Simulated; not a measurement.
# The interstitial Cu_i (void) in GaN (P6_3mc) at charge 0, part 2 of 2

One charge state (0) of a interstitial in GaN (P6_3mc), run in a cell of 72 host atoms with 1 Cu put in.

Plane-wave PAW DFT, r2SCAN; relaxation and single points of a defect supercell.

So far: Set-up; Relaxing the atoms, r2SCAN.

## Step 2: Relaxing the atoms, r2SCAN (continued)

Level of this step: plane-wave PAW DFT, r2SCAN; relaxation of all atoms of a defect supercell; PAW set soft_1.

Step by step:

| step | energy less that of the first step (eV) | largest force component (eV/Å) |
| --- | --- | --- |
| 1 | 0.0000 | 5.1316 |
| 2 | -2.6560 | 2.0512 |
| 3 | -3.4476 | 0.4239 |
| 4 | -3.4953 | 0.1171 |
| 5 | -3.5002 | 0.0471 |
| 6 | -3.5012 | 0.0912 |
| 7 | -3.5032 | 0.0214 |
| 8 | -3.5034 | 0.0291 |
| 9 | -3.5040 | 0.0099 |

The atoms that moved most (Å, from the sites as typed, ahead of the random displacement, the mean shift of all atoms taken out):

| atom | dx | dy | dz | length |
| --- | --- | --- | --- | --- |
| Cu73 | -0.005 | 0.005 | 0.355 | 0.355 |
| Ga65 | 0.095 | 0.051 | 0.080 | 0.134 |
| Ga33 | 0.003 | -0.107 | 0.080 | 0.133 |
| Ga41 | -0.091 | 0.052 | 0.081 | 0.132 |
| Ga70 | -0.003 | 0.033 | -0.086 | 0.092 |
| Ga38 | -0.025 | -0.013 | -0.086 | 0.091 |
| Ga62 | 0.020 | -0.014 | -0.087 | 0.090 |
| N39 | -0.002 | -0.048 | -0.075 | 0.089 |

The largest force component ends at 0.0099 eV/Å, within the tolerance of 0.02 eV/Å. The energy fell by 3.50 eV, counted from the randomly displaced start.

Neighbours of Cu73 at the end:

| atom | distance (Å) |
| --- | --- |
| N68 | 2.014 |
| N36 | 2.015 |
| N60 | 2.021 |
| Ga38 | 2.342 |
| Ga70 | 2.343 |
| Ga62 | 2.346 |
| Ga41 | 2.355 |
| Ga65 | 2.363 |
| Ga33 | 2.366 |

## Step 3: Single point on the relaxed structure

The relaxed structure is kept and the sampling changed to a 2×2×2 shifted mesh. This run also reports how far each state near the gap is spread, and the spin density at the nuclei.

The sampling is now a 2×2×2 shifted mesh.

q0_M1.point/input.yaml reads:

```yaml
crystal:
  checkpoint: "../q0_M1.relax.run"
  host: checkpoint
basis:
  ecutwfc: 500
  xc_grid: 2
hamiltonian:
  xc: r2scan
  pseudopotentials: { kind: paw, paw: { folder: soft_1 } }
kpoints:
  mp_grid: { grid: [2, 2, 2], shift: [0.5, 0.5, 0.5] }
magnetization:
  spin_polarized: true
  initial_magnetization: 1
  spin_locking: { lock_magnetization: hard }
scf:
  occupations: { method: fermi_dirac, width: 0.01 }
  max_iter: 60
output:
  forces: true
  eigenvalues: true
  charged_corrections:
    epsilon: [5.83, 5.83, 6.02]
    static_epsilon: [10.1, 10.1, 11.19]
    defect_position: [0.666667, 0.666667, 0.09375]
  eigenstates: { localisation: true }
  populations: true
  efg: {}
  band_densities: [{ bands: [v1, v1] }, { bands: [c1, c1] }]
  write_density: true
  write_potential: true
  volumetric_format: npy
checkpoint:
  read: "../q0_M1.relax.run"
  write: "../q0_M1.point.run"
  compress: false
  write_wavefunctions: false
  write_every: 100000
```

Run with:

```
dft run input.yaml --threads 4 --pin off --max-ram 15073MiB --backend cpu --events-out ev --progress --plain --runs-dir out
```

Numbers of over 12 decimals in the logs are rounded to 6 here.

Output:

```text
[...]
crystal.checkpoint: the structure is that of <dir>, a `relax` run, at its step 9: its result, under r2scan at a charge of 0 e; 73 atoms read, 0 with a starting moment; crystal.structure_sha256 for this input is
[...]
Crystal: 73 atoms, lattice volume = 818.845 Å³
Basis set: ecut = 500 eV, 20899 PW (Γ), exchange–correlation on 144×144×160 points (8 copies of the dense FFT grid, shifted against one another)
Bands: 407, of which v1, the nominal top of the filled ones, is band 334 counted from 1 (333 counted from 0)
Symmetry: 1 space group operations
[...]
k-points: 4 of 8 (time reversal used)
[...]
Stability of the state it starts from, as read at its close in the collinear treatment: not read, because the mixer in use, unlike msr1, does not test its closes by its own steps (another_mixer); its run was given moments
Starting moments: Σ|m| = 1 μB on 73 of 73 sites; this step starts from the density that it was given
[...]
SCF iter  12: F=-156975.092555 eV  HF=-156975.092555 eV  |F-HF|=9.95e-9  |Δ(HF+E_count)|=   3.29e-8  Δρ=7.23e-7 (↑7.23e-7 ↓6.89e-7)  dr2=7.37e-9  dr2_τ=7.80e-11  dr2_m=4.79e-10  M=1.000 μB ∫|m|=1.112 μB  ethr=5.35e-12  ⟨swp⟩=6.0  Hψ=16628  notcnv=0
SCF 1 converged in 12 iterations: F = -156975.092555 eV  dr2 = 7.37e-9
[...]
this state was not tested for a lower state beside it, because the mixer in use, unlike msr1, does not test its closes by its own steps (another_mixer; see scf.mixing.algorithm and scf.lower_state_search)
SCF converged after 12 iterations
Magnetization: 1.0000 μB (334.0000 up, 333.0000 down)
Absolute magnetization: 1.1011 μB (∫|ρ↑−ρ↓|, with the PAW one-centre terms)
[...]
Per-site moments (μB) at R_I (Å): [(0.0007833, 0.799243), (0.00101293, 0.799834), (0.00806088, 0.801350), [... 70 left out ...]
Free energy (F): -156975.092555 eV
[...]
Internal energy: -156975.092555 eV  (E = F + TS)
E sigma→0 (E₀):  -156975.092555 eV
Fermi energy:    13.049570 (↑ 13.450382, ↓ 11.406579) eV
[...]
--- Forces (eV/Å), atoms counted from 1 ---
  atom   1  Ga    -0.01816075    -0.00532246     0.02068952
  atom   2  Ga     0.01714116    -0.02098258     0.00771748
  [... 33 atoms left out ...]
  atom  36  N      0.12309472     0.10207188    -0.13141824
  [... 1 atom left out ...]
  atom  38  Ga    -0.18349239    -0.12948833    -0.07787835
  atom  39  N      0.00976297     0.20252785     0.17079888
  [... 7 atoms left out ...]
  atom  47  N      0.12350724    -0.09410647     0.12066023
  [... 12 atoms left out ...]
  atom  60  N     -0.12466493     0.07136325    -0.14813535
  [... 1 atom left out ...]
  atom  62  Ga     0.18882902    -0.09611241    -0.06672683
  [... 5 atoms left out ...]
  atom  68  N     -0.02609658    -0.17963651    -0.14480726
  [... 1 atom left out ...]
  atom  70  Ga     0.04197648     0.19976855    -0.06191910
  atom  71  N     -0.14579816    -0.10726235     0.13153988
  [... 1 atom left out ...]
  atom  73  Cu     0.02464799    -0.01049011     0.05510199
  max |Σ_I F_I| component: 6.65e-3 eV/Å
--- PAW observables at the nuclei: V_zz in 10²¹ V/m², potentials from the cell's mean, atoms counted from 1 ---
  [... 70 lines on atoms farther from the defect left out ...]
  atom  36  N  V_zz =    +1.563566   η = 0.0131   by run symmetry: allowed
            electrostatic potential = -518.038290 V   contact ρ = 1413.497862 e/Å³   contact ρ_s (e/Å³): all electrons +1.174112, valence +1.167122
  [... 2 lines on atoms farther from the defect left out ...]
  atom  38  Ga V_zz =    +6.385754   η = 0.9274   by run symmetry: allowed
[...]
atom  39  N  V_zz =    +0.410962   η = 0.5956   by run symmetry: allowed
[...]
atom  47  N  V_zz =    +0.350802   η = 0.2895   by run symmetry: allowed
[...]
atom  60  N  V_zz =    +1.627039   η = 0.0137   by run symmetry: allowed
[...]
atom  62  Ga V_zz =    +6.337457   η = 0.8902   by run symmetry: allowed
[...]
atom  68  N  V_zz =    +1.554622   η = 0.0221   by run symmetry: allowed
[...]
atom  70  Ga V_zz =    +6.418614   η = 0.9284   by run symmetry: allowed
[...]
atom  71  N  V_zz =    +0.410249   η = 0.5390   by run symmetry: allowed
[...]
atom  73  Cu V_zz =    +7.552440   η = 0.0336   by run symmetry: allowed
[...]
--- Band table (eV; the first three rows and the last of 8) ---
[...]
[... further k-points left out ...]
--- Löwdin populations: 73 sites ---
  site symbol       q [e]    m [muB]
     0     Ga     12.1487     0.0046
     1     Ga     12.1524     0.0056
  [... 33 atoms left out ...]
    35      N      5.8491     0.0495
  [... 1 atom left out ...]
    37     Ga     12.2626     0.0232
    38      N      5.8169     0.0497
  [... 7 atoms left out ...]
    46      N      5.8171     0.0485
  [... 12 atoms left out ...]
    59      N      5.8492     0.0496
  [... 1 atom left out ...]
    61     Ga     12.2611     0.0219
  [... 5 atoms left out ...]
    67      N      5.8493     0.0488
  [... 1 atom left out ...]
    69     Ga     12.2615     0.0223
    70      N      5.8169     0.0490
  [... 1 atom left out ...]
    72     Cu     18.1269     0.0768
  spilling = 0.001817 (of n_electrons = 667.000000)
--- Band densities, each state counted as filled ---
  window                                       electrons  max residual (eV)  cut levels
  bands: [v1, v1]                    1.000000 + 1.000000             1.6e-4           0
  bands: [c1, c1]                    1.000000 + 1.000000             1.7e-4           0
```

It took 9.1 min on 4 threads of Arm Neoverse V2, shared host; peak memory 8.2 GiB.

Under r2SCAN at a 2×2×2 shifted mesh the largest force component on this structure is 0.20 eV/Å, so it isn't at rest in these settings.

From eigenstates.tsv, first k-point; energies on the run's zero. The participation number counts the atoms that a state is spread over, of 73; bands count from 0.

| spin | band | energy (eV) | occupation | participation | largest share on | share |
| --- | --- | --- | --- | --- | --- | --- |
| down | 327 | 9.250 | 1.00 | 19.3 | Cu73 | 0.19 |
| down | 328 | 9.333 | 1.00 | 12.6 | Cu73 | 0.24 |
| down | 329 | 9.423 | 1.00 | 29.8 | Cu73 | 0.11 |
| down | 330 | 9.454 | 1.00 | 27.1 | Cu73 | 0.12 |
| down | 331 | 9.653 | 1.00 | 5.8 | Cu73 | 0.39 |
| down | 332 | 9.819 | 1.00 | 5.8 | Cu73 | 0.38 |
| down | 333 | 13.421 | 0.00 | 42.8 | Cu73 | 0.08 |
| down | 334 | 13.996 | 0.00 | 37.4 | Cu73 | 0.11 |
| down | 335 | 14.397 | 0.00 | 61.6 | N44 | 0.03 |
| down | 336 | 14.476 | 0.00 | 55.4 | Ga33 | 0.04 |
| down | 337 | 14.584 | 0.00 | 63.4 | Ga65 | 0.03 |
| up | 328 | 9.297 | 1.00 | 12.6 | Cu73 | 0.24 |
| up | 329 | 9.388 | 1.00 | 31.6 | Cu73 | 0.10 |
| up | 330 | 9.413 | 1.00 | 28.2 | Cu73 | 0.12 |
| up | 331 | 9.604 | 1.00 | 6.2 | Cu73 | 0.38 |
| up | 332 | 9.766 | 1.00 | 6.0 | Cu73 | 0.37 |
| up | 333 | 13.226 | 1.00 | 25.3 | Cu73 | 0.14 |
| up | 334 | 13.849 | 0.00 | 48.7 | Cu73 | 0.08 |
| up | 335 | 14.349 | 0.00 | 61.2 | Ga41 | 0.03 |
| up | 336 | 14.412 | 0.00 | 54.6 | Ga33 | 0.04 |
| up | 337 | 14.539 | 0.00 | 62.3 | N68 | 0.03 |
| up | 338 | 14.675 | 0.00 | 66.4 | N60 | 0.03 |

Valence electrons by atom (Löwdin), nearest atoms first, with the excess over far atoms of the same element, which can also hold differences between inequivalent host sites (the log counts sites from 0):

| atom | distance from the centre (Å) | electrons | excess |
| --- | --- | --- | --- |
| Cu73 | 0.36 | 18.127 | - |
| Ga62 | 2.14 | 12.261 | 0.111 |
| Ga70 | 2.15 | 12.262 | 0.111 |
| Ga38 | 2.15 | 12.263 | 0.112 |
| N60 | 2.16 | 5.849 | 0.027 |
| N68 | 2.16 | 5.849 | 0.027 |
| N36 | 2.17 | 5.849 | 0.027 |
| N71 | 2.52 | 5.817 | -0.005 |

The largest moments in the atoms' spheres: N39 0.04, N71 0.04, N47 0.04, N36 0.04, N60 0.04, N68 0.04 μB.

Isotropic hyperfine couplings from the contact spin densities (Fermi contact term with core polarisation, no dipolar part), the largest:

| atom | isotope | distance from the centre (Å) | contact spin density (e/Å³) | A (MHz) |
| --- | --- | --- | --- | --- |
| Cu73 | 63Cu | 0.36 | 6.39 | 1123.3 |
| Ga57 | 69Ga | 4.05 | 1.11 | 177.3 |
| Ga38 | 69Ga | 2.15 | 1.06 | 169.3 |
| Ga62 | 69Ga | 2.14 | 1.06 | 168.6 |
| Ga70 | 69Ga | 2.15 | 1.02 | 162.8 |
| Ga9 | 69Ga | 4.06 | 0.975 | 155.5 |
| Ga49 | 69Ga | 4.05 | 0.958 | 152.7 |
| Ga45 | 69Ga | 4.06 | 0.780 | 124.3 |
| Ga69 | 69Ga | 4.06 | 0.727 | 116.0 |
| Ga37 | 69Ga | 4.07 | 0.724 | 115.5 |

Spin density in the ac plane at fractional y = 0.667, through the centre, with atoms of Cu within 0.45 Å of it.

Ten even steps from '0' (-1.06 × 1e-2 e/Å³) to '9' (3.00 × 1e-2 e/Å³), each cell a mean:
```
222222222222222245543222222
222222222222222223322222222
222222222222222222222222222
222222222222222222222222222
222222222223222222222222222
222222222222222222222222222
222222222222222222222222222
222222222222222222222222222
222222222222222222222222222
222222222222222222222222222
222222222222222222222222222
222222222222222222222222222
222222222222222222222222222
222222222222222222222222222
222222222222222222222222222
222222222222222222222222222
322222222333222222222222333
222222222332222222222222233
222222222222222222122222222
222222222222222210002222222
222222222222222431224322222
222222222222224764758632222
222222222222235898799743222
222222222222223589997422222
```
Columns run along a (9.5 Å), rows up along c (10.4 Å). Atoms in or near the plane, at fractional coordinates: Cu at (0.67, 0.13).

Valence density in the ac plane at fractional y = 0.667, through the centre, with atoms of Cu within 0.45 Å of it. It is the smooth field of the valence electrons, not physical close to the nuclei.

Ten steps, logarithmic in the rise over the least value, from '_' (0 e/Å³) to '@' (52 e/Å³), each cell a mean:
```
______........__________......____________........____
______......____________......____________......______
__________________________..________________..________
______________________________________________________
______________________________________________________
______......______________....______________....______
______........__________........__________........____
______......____________......____________......______
__________________________..________________..________
______________________________________________________
______________________________________________________
______......____________......______________....______
______........__________........__________........____
______......____________......____________......______
________..____________________________________________
______________________________________________________
______________________________________________________
______......____________......______________....______
______........__________........__......__........____
______......____________........::++**==........______
______________________________..==%%@@##::..__________
______________________________..--##%%++::____________
________________________________..::--::..____________
______......______________....______________....______
```
Columns run along a (9.5 Å), rows up along c (10.4 Å). Atoms in or near the plane, at fractional coordinates: Cu at (0.67, 0.13).

Electrostatic potential energy in the ac plane at fractional y = 0.667, through the centre, with atoms of Cu within 0.45 Å of it. With pseudopotentials it is smooth inside the atoms' cores, unlike the true potential.

Ten even steps from '0' (1 eV) to '9' (14 eV), each cell a mean:
```
987312589987312589987411589
998756799998655799998655799
999888999999888999999888999
999878899999888899999888899
987534688987645789987645689
886301478886301578986301478
987412589987301589987311589
998756799998655799998655799
999888999999888999999888999
999878899999878899999878899
987534688987544689987644688
886201478886301578886301478
987412589987312589987412589
998756799998756799998756799
999888999999888999999888999
999878899998878899999877889
887534688887545788987644678
886200478886312577777411478
987301589987424553245533589
998756799998766400002566899
999888999999987300000588999
999878899999887400001678899
987544688987655531014555789
886201478886312567676311578
```
Columns run along a (9.5 Å; values clipped at the 3rd and 97th percentile), rows up along c (10.4 Å). Atoms in or near the plane, at fractional coordinates: Cu at (0.67, 0.13).

From the caveats of place-levels on the r2SCAN run of this state at a 2×2×2 shifted mesh, each cut to its opening words:

- charge 0 (1 μB): a band-filling correction moves a carrier to the host's band edge, which changes its energy by -0.695 eV
- charge 0 (1 μB): its displacements don't fall off away from the defect: farther atoms stand 0.015 Å off the host's places
- charge 0 (1 μB): its moments are held at its close (magnetization.spin_locking), by a field of 0.178 eV a Bohr magneton, and its energy and levels are of the state that this [...]
- charge 0 (1 μB): flagged: stability check not made

## Step 4: Outcome

| Item | Value |
| --- | --- |
| charge | 0 |
| total moment | 1.00 μB, locked in the input |
| energy gained in the first finished relaxation of this state as set up | 3.50 eV, from the start as set up |
| largest displacement from the places given at the start | 0.36 Å |
| neighbours of Cu73 | N 2.01, N 2.01, N 2.02, Ga 2.34, Ga 2.34, Ga 2.35, Ga 2.35, Ga 2.36, Ga 2.37 Å |
| states at the filling edge | highest filled above lowest empty |
| largest moment in an atom's sphere | 0.04 μB on N39; 5 others come within a tenth of that |

What this shows: At charge 0 the cell relaxes by 3.50 eV from its start (a figure that depends in part on that start) in its first finished relaxation; after the last one (r2SCAN) atoms stand up to 0.36 Å from the places given at the start. place-levels (r2SCAN) holds charge 0 at 1 μB, and puts (+1/0) at 2.54 eV (with band filling) above the valence top, with a gap of 2.35 eV. The energy fell by 3.504 eV from the randomly displaced start; against the sites as typed, Cu73 ends farthest off, by 0.36 Å, once the mean shift is taken out. Under r2SCAN at a 2×2×2 shifted mesh, the highest filled level lies above the lowest empty one, over k-points or spin channels, under a smearing of 0.01 eV. Under r2SCAN at a 2×2×2 shifted mesh, the place-levels run that reads this state adds a band-filling term of -0.70 eV, which it does where it finds carriers beyond a band edge of the host. Under r2SCAN the spin or a carrier reads as spread out; as far as it is, those hyperfine couplings shrink as the cell grows and aren't those of a centre alone. Limits: r2SCAN makes the gap too small and tends to spread out bound carriers; force components of up to 0.20 eV/Å remain in a run at the final settings.

[Logs are printed without paths, hosts, clocks, repeated set-up lines and the standing remarks that a program may print on its own settings, such as how far it seeks lower states.]

[Hosts, paths, dates, database ids (printed as entryN), source tags and the programs' standing remarks are cut or masked in the printed files.]

[A defect's name tells the site on which it was built; relaxed atoms can leave that site.]

[For some hosts the program warned that the k-mesh of the response run may be too coarse for force constants and the static dielectric constant; such warnings are not shown here.]
